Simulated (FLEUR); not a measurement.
```cif
data_gds
_symmetry_space_group_name_H-M 'Fm-3m'
_symmetry_Int_Tables_number 225
_cell_length_a 5.5912
_cell_length_b 5.5912
_cell_length_c 5.5912
_cell_angle_alpha 90.000
_cell_angle_beta 90.000
_cell_angle_gamma 90.000
_cell_volume 174.79
loop_
_atom_site_label
_atom_site_type_symbol
_atom_site_symmetry_multiplicity
_atom_site_Wyckoff_symbol
_atom_site_fract_x
_atom_site_fract_y
_atom_site_fract_z
_atom_site_occupancy
Gd1 Gd 4 a 0.00000 0.00000 0.00000 1
S1 S 4 b 0.00000 0.00000 0.50000 1
_calc_subject 'Magnetic state of GdS from several starts'
_calc_method 'PBEsol with U = 6.7 eV, J = 0.7 eV on Gd f; all-electron FLAPW, Dirac cores, scalar-relativistic bands (and 1 further level or step)'
_calc_program 'FLEUR MaX-R8.1'
_calc_settings_of_one_run 'kmax 3.69 1/bohr, gmax 11.1 1/bohr, muffin tin radii Gd: 2.8, S: 2.03 bohr, lmax Gd: [10, 8], S: [8, 6], hist occupations, smearing width 0.08 eV, mixer Anderson, mixing 0.05, max iterations 130, stop 0.0001 me/bohr³, collinear spin, 6×6×3 k-mesh, double counting FLL, mesh matched on, seeded occupations whole cubic f orbitals, Hund's first rule, starting moments 7 -7 0 0 μB'
_calc_cost '4 runs, 4.8 min in all on 4 MPI ranks of Intel Xeon Platinum 8488C (Sapphire Rapids), shared host (the runs of this entry)'
_calc_notes 'Only 3 starts were tried; other patterns of signs, canted and longer-period orders were not.'
_calc_lowest_state_found 'antiferromagnetic (initial antiferro q=(0,0,1/2) +-)'
_calc_largest_site_spin_moment '7.15 μB'
_calc_next_finished_state 'antiferromagnetic, 16.5 meV a seeded atom higher'
_calc_orbital_moment_on_the_atom_of_largest_spin_along_its_spin_spin_orbit_run '-0.00805 μB'
_calc_spin_plus_orbital_moment 'Gd 7.13 μB'
```

```cif
data_mnse
_symmetry_space_group_name_H-M 'Fm-3m'
_symmetry_Int_Tables_number 225
_cell_length_a 5.4400
_cell_length_b 5.4400
_cell_length_c 5.4400
_cell_angle_alpha 90.000
_cell_angle_beta 90.000
_cell_angle_gamma 90.000
_cell_volume 160.99
loop_
_atom_site_label
_atom_site_type_symbol
_atom_site_symmetry_multiplicity
_atom_site_Wyckoff_symbol
_atom_site_fract_x
_atom_site_fract_y
_atom_site_fract_z
_atom_site_occupancy
Mn1 Mn 4 a 0.00000 0.00000 0.00000 1
Se1 Se 4 b 0.00000 0.00000 0.50000 1
_calc_subject 'Collinear magnetic orders of MnSe with FLEUR'
_calc_method 'PBEsol; all-electron FLAPW, Dirac cores, scalar-relativistic bands'
_calc_program 'FLEUR MaX-R8.1'
_calc_settings_of_one_run 'kmax 3.6 1/bohr, gmax 10.8 1/bohr, muffin tin radii Mn: 2.51, Se: 2.51 bohr, lmax Mn: [10, 8], Se: [10, 8], hist occupations, smearing width 0.08 eV, mixer Anderson, mixing 0.05, max iterations 130, stop 2.00e-5 me/bohr³, collinear spin, 8×8×4 k-mesh, mesh matched on, starting moments 4.5 -4.5 0 0 μB'
_calc_cost '4 runs, 3.2 min in all on 4 MPI ranks of Intel Xeon Platinum 8488C (Sapphire Rapids), shared host (the runs of this entry)'
_calc_notes 'The database entry behind the starting cell differs from later determinations by our own check (about 0.4 % short). Only 4 starts were tried; other patterns of signs, canted and longer-period orders were not.'
_calc_lowest_state_found 'antiferromagnetic (initial antiferro q=(0,0,1/2) +-)'
_calc_largest_site_spin_moment '4.36 μB'
_calc_next_finished_state 'antiferromagnetic, 73.8 meV a seeded atom higher'
_calc_energy_gained_by_spin_polarisation '2406 meV a seeded atom'
```

[Logs and program files are shortened in this print: banners, set-up blocks, solver, clock and traceback lines can be left out without a mark of their own.]

[Logs are printed without paths, hosts, clocks, repeated set-up lines and the standing remarks that a program may print on its own settings, such as how far it seeks lower states.]

[Hosts, paths, dates, database ids (printed as entryN), source tags and the programs' standing remarks are cut or masked in the printed files.]

[Where a cell is said to come from a database of computed structures, the database is the Materials Project.]
